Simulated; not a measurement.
## Quasi-harmonic thermodynamics of MoSe2 (P6_3/mmc)

How much does MoSe2 expand with temperature?

Main program and level: unnamed code; DFT LDA, scalar-relativistic, plane waves, PAW; PAW set soft_1.

The database entry behind the starting cell has ideal inner coordinates that were not refined, so it need not match the best structure at ambient conditions.

## 1. The structure

Symmetry: P6_3/mmc, No. 194, hexagonal system. Conventional cell: a = 3.288 Å, b = 3.288 Å, c = 12.900 Å, α = 90.00°, β = 90.00°, γ = 120.00°. Mo has 6 Se at 2.49 Å nearest. Nearest to Se lie 3 Mo at 2.49 Å. Farther neighbours and most contacts between anions are not listed.

## 2. A first coarse run

A cheap single point shows whether the cell is a metal or an insulator and how far it is from rest; that sets the k-mesh and the occupations of what follows.

input.yaml reads:

```yaml
crystal:
  lattice:
    - [3.288, 0.0, 0.0]
    - [-1.644, 2.8474915276, 0.0]
    - [0.0, 0.0, 12.9]
  atoms:
    - { symbol: Mo, position: [0.3333333333, 0.6666666667, 0.25] }
    - { symbol: Mo, position: [0.6666666667, 0.3333333333, 0.75] }
    - { symbol: Se, position: [0.3333333333, 0.6666666667, 0.625] }
    - { symbol: Se, position: [0.6666666667, 0.3333333333, 0.125] }
    - { symbol: Se, position: [0.3333333333, 0.6666666667, 0.875] }
    - { symbol: Se, position: [0.6666666667, 0.3333333333, 0.375] }
kpoints:
  mp_grid: { grid: [6, 6, 2] }
hamiltonian:
  xc: lda
  pseudopotentials: { kind: paw, paw: { folder: soft_1 }, xc_functional: pbe }
scf:
  occupations: { method: gaussian, width: 0.1 }
  lower_state_search: "off"
output:
  forces: true
  stress: true
  eigenvalues: true
```

The run is started by

```bash
> dft run input.yaml --threads 18 --pin off --max-ram 92160MiB --backend cuda --events-out ev --progress --plain --runs-dir out
```

Numbers of over 12 decimals in the logs are rounded to 6 here.

Output:

```text
Engine: dft, aarch64-unknown-linux-gnu
Pseudopotentials: kind: paw
Pseudopotential: Mo, paw, valence charge 14, recommended cutoff 420 eV (normal), soft_1/Mo.paw
Pseudopotential: Se, paw, valence charge 16, recommended cutoff 420 eV (normal), soft_1/Se.paw
Functional definition: SPW92
  exchange = slater_x
  correlation = pw_c
device memory: the entry about to start is reckoned to put 14.4 GiB on a device that reports 182.5 GiB free
GPU FFT provider: cuFFT
GPU libraries: cuBLAS 13.8.1, cuFFT 12.4.0, cuSOLVER 12.3.2
GPU matrix products: emulated (plane waves: as basis.precision tells), large ones in fixed point in workspaces of 1.00 GiB
Crystal: 6 atoms, lattice volume = 120.777 Å³
Basis set: ecut = 420 eV, 2395 PW (Γ)
Bands: 56, of which v1, the nominal top of the filled ones, is band 46 counted from 1 (45 counted from 0)
Symmetry: 24 space group operations
Space group: P63/mmc (ITA 194), of the structure as read, at distance tolerance 4.9e-5 Å
k-points: 14 of 72
Non-local potential: Mo, projectors of the file, l = 0: 3, l = 1: 2, l = 2: 2, l = 3: 1
Non-local potential: Se, projectors of the file, l = 0: 2, l = 1: 2, l = 2: 3, l = 3: 1
PAW form: soft (Blöchl's): semilocal exchange-correlation on the pseudo side does not see the compensation charge
PAW frozen core: Mo, regenerated for the run's functional, and the local potential with it (the file was generated under x = pbe(κ = 0.804, μ = 0.219515), c = pbe(β = 0.066725))
PAW frozen core: Se, regenerated for the run's functional, and the local potential with it (the file was generated under x = pbe(κ = 0.804, μ = 0.219515), c = pbe(β = 0.066725))
PAW one-centre angular grid: Mo, 590 points (default); XC on 64 Gauss nodes
PAW one-centre angular grid: Se, 590 points (default); XC on 64 Gauss nodes
Initial density: superposition of atomic densities (chi_scale 0.1, normalization cell, long waves kept (reshape's long-wave potential 0.08 eV rms))
Initial wavefunctions: pseudopotential atomic-orbital guess
GPU buffer pool allocated for 51840 grid points (all kernels)
GPU transforms: local potential and band sums: pruned to the plane-wave sphere, on 24×24×90
Functional: x = slater, c = lda
SCF iter   1: F=—  HF=-31224.611541 eV  |F-HF|=—  |Δ(HF+E_count)|=         —  Δρ=4.31e-2  dr2=4.85e0  ethr=3.10e-3  ⟨swp⟩=6.5  Hψ=2798  notcnv=0
preconditioner: auto → Resta (q_TF=auto, 2.607 Å⁻¹)  ε∞=6.2  [insulator: Δε(μ)=0.442 eV  Ē_g=8.929 eV  σ=0.100 eV  W_gap=1.00  n_scr=40 (ndim 8)  ℏωp=20.3 eV  f_vac=0.026  D(μ)=0.01/eV (n_scr^D=0)  ε∞_Penn≈6.2]
SCF iter   2: F=—  HF=-31223.587689 eV  |F-HF|=—  |Δ(HF+E_count)|=    1.02e0  Δρ=2.52e-2  dr2=1.41e0  ethr=3.10e-3  ⟨swp⟩=2.0  Hψ=1082  notcnv=0  defer=30
SCF iter   3: F=—  HF=-31223.157556 eV  |F-HF|=—  |Δ(HF+E_count)|=   4.30e-1  Δρ=6.22e-3  dr2=1.17e-1  ethr=1.54e-3  ⟨swp⟩=2.7  Hψ=1082  notcnv=0  defer=3
automatic band count: iteration 3 solves 54 bands in place of 56: the levels show a gap, and the empty bands left out lie too high to hold charge; the band table lists the bands solved (type scf.n_extra_bands for more)
SCF iter   4: F=—  HF=-31223.143160 eV  |F-HF|=—  |Δ(HF+E_count)|=   1.44e-2  Δρ=3.10e-3  dr2=2.04e-2  ethr=1.27e-4  ⟨swp⟩=2.2  Hψ=1091  notcnv=0  defer=17
SCF iter   5: F=—  HF=-31223.140095 eV  |F-HF|=—  |Δ(HF+E_count)|=   3.07e-3  Δρ=8.91e-4  dr2=1.61e-3  ethr=2.22e-5  ⟨swp⟩=1.5  Hψ=859  notcnv=0  defer=17
SCF iter   6: F=—  HF=-31223.140037 eV  |F-HF|=—  |Δ(HF+E_count)|=   5.80e-5  Δρ=2.33e-4  dr2=1.00e-4  ethr=1.75e-6  ⟨swp⟩=2.0  Hψ=966  notcnv=0  defer=10
automatic band count: iteration 6 solves 53 bands in place of 54: the levels show a gap, and the empty bands left out lie too high to hold charge; the band table lists the bands solved (type scf.n_extra_bands for more)
SCF iter   7: F=—  HF=-31223.139958 eV  |F-HF|=—  |Δ(HF+E_count)|=   7.82e-5  Δρ=6.60e-5  dr2=4.73e-6  ethr=1.09e-7  ⟨swp⟩=2.3  Hψ=1270  notcnv=0  defer=10
SCF iter   8: F=—  HF=-31223.140183 eV  |F-HF|=—  |Δ(HF+E_count)|=   2.24e-4  Δρ=2.27e-5  dr2=5.61e-7  ethr=5.14e-9  ⟨swp⟩=2.0  Hψ=1335  notcnv=0  defer=10
SCF iter   9: F=-31223.140183 eV  HF=-31223.140183 eV  |F-HF|=2.79e-8  |Δ(HF+E_count)|=   1.79e-7  Δρ=6.57e-6  dr2=4.84e-8  ethr=1.09e-10  ⟨swp⟩=8.9  Hψ=3365  notcnv=0
SCF 1 converged in 9 iterations: F = -31223.140183 eV  dr2 = 4.84e-8
  greatest PAW one-centre occupation: 1.000 electrons in one spin orbital (limit 2), on the Se atom at site 5 (counted from 0), in its partial waves of l = 2
SCF converged after 9 iterations
Free energy (F): -31223.140183 eV
Harris-Foulkes:  -31223.140183 eV  (|F-HF|=2.79e-8)
Internal energy: -31223.140183 eV  (E = F + TS)
E sigma→0 (E₀):  -31223.140183 eV
Fermi energy:    12.350574 eV
--- Per-component energies (eV) ---
  E_band       = -1692.402406
  E_kinetic    = 1296.873340
  E_local      = -13057.022094  (includes V_loc(G=0)·N_el)
  E_nonlocal   = -1093.326317
  E_hartree    = 6535.288928
  E_xc         = -692.924625
  E_vxc        = -805.435945  (∫ρ·V_xc dr)
  E_paw        = -14383.476650  (= ΣΔE_a)
  E_vpaw       = -1104.065536  (= ΣTr[D̂ρ^β])
  E_aug_tail   = -0.001422  (compensation charges beyond the density's cutoff)
  E_ewald      = -9838.366413
  E_core_change = 9.815071  (= ΣΔE_core)
  E_smearing   = -0.000000  (= −TS)
  E_closure    = 0.000000  (closes the sum)
  Σ components = -31223.140183   (vs F -31223.140183, Δ=0.00e0)
--- Forces (eV/Å), atoms counted from 1 ---
  atom   1  Mo     0.00000000     0.00000000    -0.00000000
  atom   2  Mo     0.00000000    -0.00000000     0.00000000
  atom   3  Se     0.00000000     0.00000000    -0.58440481
  atom   4  Se     0.00000000    -0.00000000    -0.58440481
  atom   5  Se     0.00000000     0.00000000     0.58440481
  atom   6  Se    -0.00000000    -0.00000000     0.58440481
  max |Σ_I F_I| component: 1.11e-16 eV/Å
--- Stress (GPa, compression-positive) ---
       -1.155440       0.000000      -0.000000
        0.000000      -1.155440      -0.000000
       -0.000000      -0.000000       3.979893
  P = ⅓ Tr σ = 0.5563 GPa (5.563 kbar)
--- Band table (eV; the first three rows and the last of 14) ---
  k-point 0: bands = [... 42 lower, 10.1075, 10.8342, 11.0799, 11.9451, 14.3358, 14.3358, 14.3861, 14.3861, ... 3 higher]
  k-point 1: bands = [... 42 lower, 10.0880, 10.0880, 11.7505, 11.7505, 14.3529, 14.3529, 14.3529, 14.3529, ... 3 higher]
  k-point 2: bands = [... 42 lower, 10.1325, 10.8149, 11.1176, 11.2560, 13.4925, 13.7542, 14.0679, 14.1045, ... 3 higher]
  k-point 13: bands = [... 42 lower, 9.3465, 9.3465, 11.3387, 11.3387, 12.8132, 12.8132, 14.1059, 14.1059, ... 3 higher]
```

Run time: 1.7 s. Hardware: 1 × NVIDIA GB200 with 18 threads of Arm Neoverse V2, shared host; peak memory 1.1 GiB; 3.4 s of CPU time.

In the SCF lines HF is the Harris–Foulkes energy and dr2 the Hartree energy of the density residual, in eV; the loop may stop once dr2 is under the threshold and the program's other checks hold. Hψ counts applications of the Hamiltonian.

A gap read on the k-mesh alone can miss the band edges.

Numbers from this step:

```
pressure          : 0.5563 GPa
gap on the k-mesh : 0.8325 eV
volume per atom   : 20.13 Å³/atom
```

Force by atom:

```
atom  x (eV/Å)  y (eV/Å)  z (eV/Å)   size
 Mo1     0.000     0.000     0.000  0.000
 Mo2     0.000     0.000     0.000  0.000
 Se3     0.000     0.000    -0.584  0.584
 Se4     0.000     0.000    -0.584  0.584
 Se5     0.000     0.000     0.584  0.584
 Se6     0.000     0.000     0.584  0.584
```

The start is under 0.56 GPa at this level and looks like an insulator or semiconductor on this mesh.

## 3. Finding the static equilibrium

The vibrations must be taken about the equilibrium of this functional, not about the starting cell, so the structure is relaxed.

Edit input.yaml of step 2 so:

```diff
@@ -13,3 +13,3 @@
 kpoints:
-  mp_grid: { grid: [6, 6, 2] }
+  mp_grid: { grid: [9, 9, 2] }
 hamiltonian:
@@ -18,3 +18,3 @@
 scf:
-  occupations: { method: gaussian, width: 0.1 }
+  occupations: { method: gaussian, width: 0.02 }
   lower_state_search: "off"
@@ -24 +24,6 @@
   eigenvalues: true
+relax:
+  adjacent_minimum: "off"
+  f_tol: 0.005
+  max_steps: 80
+  cell: { stress_tol: 0.05 }
```

Output:

```text
[...]
Crystal: 6 atoms, lattice volume = 120.777 Å³
Basis set: ecut = 420 eV, 2395 PW (Γ)
Bands: 56, of which v1, the nominal top of the filled ones, is band 46 counted from 1 (45 counted from 0)
Symmetry: 24 space group operations
[...]
k-points: 24 of 162
[...]
SCF iter   1: F=—  HF=-31224.614088 eV  |F-HF|=—  |Δ(HF+E_count)|=         —  Δρ=4.31e-2  dr2=4.87e0  ethr=3.10e-3  ⟨swp⟩=7.2  Hψ=5007  notcnv=0
[...]
SCF iter   2: F=—  HF=-31223.588250 eV  |F-HF|=—  |Δ(HF+E_count)|=    1.03e0  Δρ=2.52e-2  dr2=1.41e0  ethr=3.10e-3  ⟨swp⟩=2.0  Hψ=1888  notcnv=0  defer=48
[...]
SCF iter   9: F=-31223.140674 eV  HF=-31223.140674 eV  |F-HF|=2.91e-8  |Δ(HF+E_count)|=   4.21e-7  Δρ=7.21e-6  dr2=5.87e-8  ethr=1.09e-10  ⟨swp⟩=9.8  Hψ=6631  notcnv=0
SCF 1 converged in 9 iterations: F = -31223.140674 eV  dr2 = 5.87e-8
[...]
relax step   1: F+E_penalty+E_count = -31223.14067399 eV  Δ(F+E_penalty+E_count) = +0.000e0 eV  max|allowed force component| = 5.783e-1 eV/Å  Δτ_max = 0.0000 Å  P = +0.561 GPa  Ω = 120.777 Å³  (9 SCF iters, dr2 threshold 1.00e-7 eV, accepted)
[...]
Crystal: 6 atoms, lattice volume = 106.850 Å³
Basis set: ecut = 420 eV, 2059 PW (Γ)
[...]
iter 1 solved again at ethr=9.31e-4 eV; its pass at ethr=3.10e-3 eV (dr2=8.57e-1 eV) is discarded
[...]
SCF iter   2: F=—  HF=-31222.862697 eV  |F-HF|=—  |Δ(HF+E_count)|=   1.26e-1  Δρ=8.37e-3  dr2=2.14e-1  ethr=9.31e-4  ⟨swp⟩=2.0  Hψ=1593  notcnv=0
[...]
SCF iter   7: F=-31222.822388 eV  HF=-31222.822387 eV  |F-HF|=1.17e-7  |Δ(HF+E_count)|=   4.53e-7  Δρ=1.95e-5  dr2=2.26e-7  ethr=6.52e-10  ⟨swp⟩=8.1  Hψ=5757  notcnv=0
SCF 2 converged in 7 iterations: F = -31222.822388 eV  dr2 = 2.26e-7
[...]
relax step   2: F+E_penalty+E_count = -31222.82238759 eV  Δ(F+E_penalty+E_count) = +3.183e-1 eV  max|allowed force component| = 9.923e-1 eV/Å  Δτ_max = 0.1833 Å  P = +2.830 GPa  Ω = 106.850 Å³  energy of the carried Pulay correction = +2.211e-3 eV  (7 SCF iters, dr2 threshold 6.00e-7 eV, rejected (line search))
[...]
relax step   3: F+E_penalty+E_count = -31223.19909796 eV  Δ(F+E_penalty+E_count) = -5.842e-2 eV  max|allowed force component| = 2.097e-1 eV/Å  Δτ_max = 0.0647 Å  P = -1.878 GPa  Ω = 118.054 Å³  energy of the carried Pulay correction = +4.118e-4 eV  (11 SCF iters, accepted)
[...]
relax step   4: F+E_penalty+E_count = -31223.20852657 eV  Δ(F+E_penalty+E_count) = -9.429e-3 eV  max|allowed force component| = 1.348e-2 eV/Å  Δτ_max = 0.0003 Å  P = +0.263 GPa  Ω = 116.238 Å³  energy of the carried Pulay correction = +6.918e-4 eV  (6 SCF iters, dr2 threshold 6.00e-7 eV, accepted)
[...]
relax step   5: F+E_penalty+E_count = -31223.20882562 eV  Δ(F+E_penalty+E_count) = -2.991e-4 eV  max|allowed force component| = 7.257e-4 eV/Å  Δτ_max = 0.0014 Å  P = -0.004 GPa  Ω = 116.398 Å³  energy of the carried Pulay correction = +6.670e-4 eV  (5 SCF iters, dr2 threshold 3.04e-7 eV, accepted)
[...]
relax step   6: F+E_penalty+E_count = -31223.20816719 eV  Δ(F+E_penalty+E_count) = +6.584e-4 eV  max|allowed force component| = 5.320e-4 eV/Å  Δτ_max = 0.0000 Å  P = -0.004 GPa  Ω = 116.398 Å³  stress off target by 1.07e-2 GPa  SCF on the basis re-selected at this cell (its energy is not comparable with the rows above)  (6 SCF iters)
[...]
SCF converged after 6 iterations
Free energy (F): -31223.208167 eV
[...]
Internal energy: -31223.208167 eV  (E = F + TS)
E sigma→0 (E₀):  -31223.208167 eV
Fermi energy:    12.914074 eV
[...]
--- Forces (eV/Å), atoms counted from 1 ---
  atom   1  Mo    -0.00000000     0.00000000    -0.00000000
  atom   2  Mo     0.00000000    -0.00000000     0.00000000
  atom   3  Se     0.00000000     0.00000000     0.00053197
  atom   4  Se    -0.00000000    -0.00000000     0.00053197
  atom   5  Se     0.00000000     0.00000000    -0.00053197
  atom   6  Se    -0.00000000    -0.00000000    -0.00053197
  max |Σ_I F_I| component: 6.94e-18 eV/Å
--- Stress (GPa, compression-positive) ---
       -0.010741       0.000000      -0.000000
        0.000000      -0.010741       0.000000
       -0.000000       0.000000       0.008220
  P = ⅓ Tr σ = -0.0044 GPa (-0.044 kbar)
--- Band table (eV; the first three rows and the last of 24) ---
  k-point 0: bands = [... 42 lower, 10.9705, 11.2307, 11.7498, 12.4944, 15.0485, 15.0485, 15.1274, 15.1274, ... 6 higher]
  k-point 1: bands = [... 42 lower, 10.9433, 10.9433, 12.3115, 12.3115, 15.0674, 15.0674, 15.0674, 15.0674, ... 6 higher]
  k-point 2: bands = [... 42 lower, 10.9404, 11.2781, 11.9261, 12.1860, 14.6328, 14.6726, 14.7717, 14.8832, ... 6 higher]
  k-point 23: bands = [... 42 lower, 9.8410, 9.8410, 12.0240, 12.0240, 13.6927, 13.6927, 14.5538, 14.5538, ... 6 higher]
--- Relaxed structure (5 steps of the walk, 4 accepted, 1 SCFs on fresh bases) ---
  F+E_penalty+E_count = -31223.20816719 eV   max|allowed force component| = 5.320e-4 eV/Å   (the final SCF, on the basis selected at the relaxed cell)
  cell:  # Å, volume = 116.3980 Å³
    - [3.248272, 0, 0]
    - [-1.624136, 2.813086, 0]
    - [0, 0, 12.738259]
  atoms:
    - { symbol: Mo, position: [0.333333, 0.666667, 0.25] }
    - { symbol: Mo, position: [0.666667, 0.333333, 0.75] }
    - { symbol: Se, position: [0.333333, 0.666667, 0.619899] }
    - { symbol: Se, position: [0.666667, 0.333333, 0.119899] }
    - { symbol: Se, position: [0.333333, 0.666667, 0.880101] }
    - { symbol: Se, position: [0.666667, 0.333333, 0.380101] }
```

Wall time 4.5 s (1 × NVIDIA GB200 with 18 threads); peak memory 1.2 GiB.

Relaxation path:

```
step  energy less that of the first step (eV)  largest force component (eV/Å)  pressure (GPa)  volume (Å³)
   1                                   0.0000                          0.5783            0.56       120.78
   2                                   0.3183                          0.9923            2.83       106.85
   3                                  -0.0584                          0.2097           -1.88       118.05
   4                                  -0.0679                          0.0135            0.26       116.24
   5                                  -0.0682                          0.0007            0.00       116.40
   6                                  -0.0675                          0.0005            0.00       116.40
```

The log counts 1 steps on a newly chosen plane-wave basis, not all of them marked here; energy and pressure can jump at such steps. Relaxation step 2 was tried and not accepted.

Forces are held to the 24 operations that the run works with; a distortion that breaks them can't arise in this run.

```csv
"conventional cell, symmetrised",before,after,change
a (Å),3.288,3.248,-1.2 %
b (Å),3.288,3.248,-1.2 %
c (Å),12.900,12.738,-1.3 %
volume (Å³/atom),20.13,19.40,-3.6 %
```

The atoms that moved most (Å, as changes of fractional coordinates times the final cell):

```csv
atom,dx,dy,dz,length
Se5,0.000,0.000,0.065,0.065
Se4,0.000,0.000,-0.065,0.065
Se6,0.000,0.000,0.065,0.065
Se3,0.000,0.000,-0.065,0.065
```

This step gave:

```
pressure          : -0.004421 GPa
gap on the k-mesh : 0.8406 eV
volume per atom   : 19.40 Å³/atom
```

The relaxation ends with a largest force component of 5.3e-4 eV/Å and a pressure of 0.00 GPa.

## 4. Relaxing to small residual forces and stress

The relaxation is repeated with tighter thresholds on force and stress, since phonons are sensitive to what is left; a change of mesh or smearing in the input moves the cell too.

input.yaml, the sections that differ from step 3:

```yaml
crystal:
  lattice:
    - [3.2482724032, 0.0, 0.0]
    - [-1.6241362016, 2.8130864196, 0.0]
    - [0.0, 0.0, 12.7382594589]
  atoms:
    - { symbol: Mo, position: [0.3333333333, 0.6666666667, 0.25] }
    - { symbol: Mo, position: [0.6666666667, 0.3333333333, 0.75] }
    - { symbol: Se, position: [0.3333333333, 0.6666666667, 0.6198993223] }
    - { symbol: Se, position: [0.6666666667, 0.3333333333, 0.1198993223] }
    - { symbol: Se, position: [0.3333333333, 0.6666666667, 0.8801006777] }
    - { symbol: Se, position: [0.6666666667, 0.3333333333, 0.3801006777] }
scf:
  occupations: { method: fixed }
  lower_state_search: "off"
relax:
  adjacent_minimum: "off"
  f_tol: 0.001
  max_steps: 60
  cell: { stress_tol: 0.01 }
# kpoints, hamiltonian, output: as in step 3
```

Output:

```text
[...]
Crystal: 6 atoms, lattice volume = 116.398 Å³
Basis set: ecut = 420 eV, 2299 PW (Γ)
Bands: 56, of which v1, the nominal top of the filled ones, is band 46 counted from 1 (45 counted from 0)
Symmetry: 24 space group operations
[...]
k-points: 24 of 162
[...]
cell:  # Å, volume = 116.4256 Å³
    - [3.248158, 0.0, 0.0]
    - [-1.624079, 2.812987, 0.0]
    - [0.0, 0.0, 12.742179]
  atoms:
    - { symbol: Mo, position: [0.333333, 0.666667, 0.25] }
    - { symbol: Mo, position: [0.666667, 0.333333, 0.750000] }
    - { symbol: Se, position: [0.333333, 0.666667, 0.619937] }
    - { symbol: Se, position: [0.666667, 0.333333, 0.119937] }
    - { symbol: Se, position: [0.333333, 0.666667, 0.880063] }
    - { symbol: Se, position: [0.666667, 0.333333, 0.380063] }
[key lines of the parts left out:]
SCF converged after 6 iterations
Free energy (F): -31223.208169 eV
Fermi energy:    12.488546 eV
P = ⅓ Tr σ = -0.0021 GPa (-0.021 kbar)
```

Run time: 3.2 s. Hardware: 1 × NVIDIA GB200 with 18 threads; peak memory 1.2 GiB.

Little changed from the start: no atom moved by 0.005 Å and no cell edge by 0.1 %.

Numbers from this step:

```
pressure          : -0.002131 GPa
gap on the k-mesh : 0.8423 eV
```

The residual pressure is -0.0021 GPa, small enough for phonons.

(Part 1 of 2 ends here.)

[Logs are printed without paths, hosts, clocks, repeated set-up lines and the standing remarks that a program may print on its own settings, such as how far it seeks lower states.]

[Hosts, paths, dates, database ids (printed as entryN), source tags and the programs' standing remarks are cut or masked in the printed files.]

[A step with changed settings may run another functional than the one named; its input shows which.]
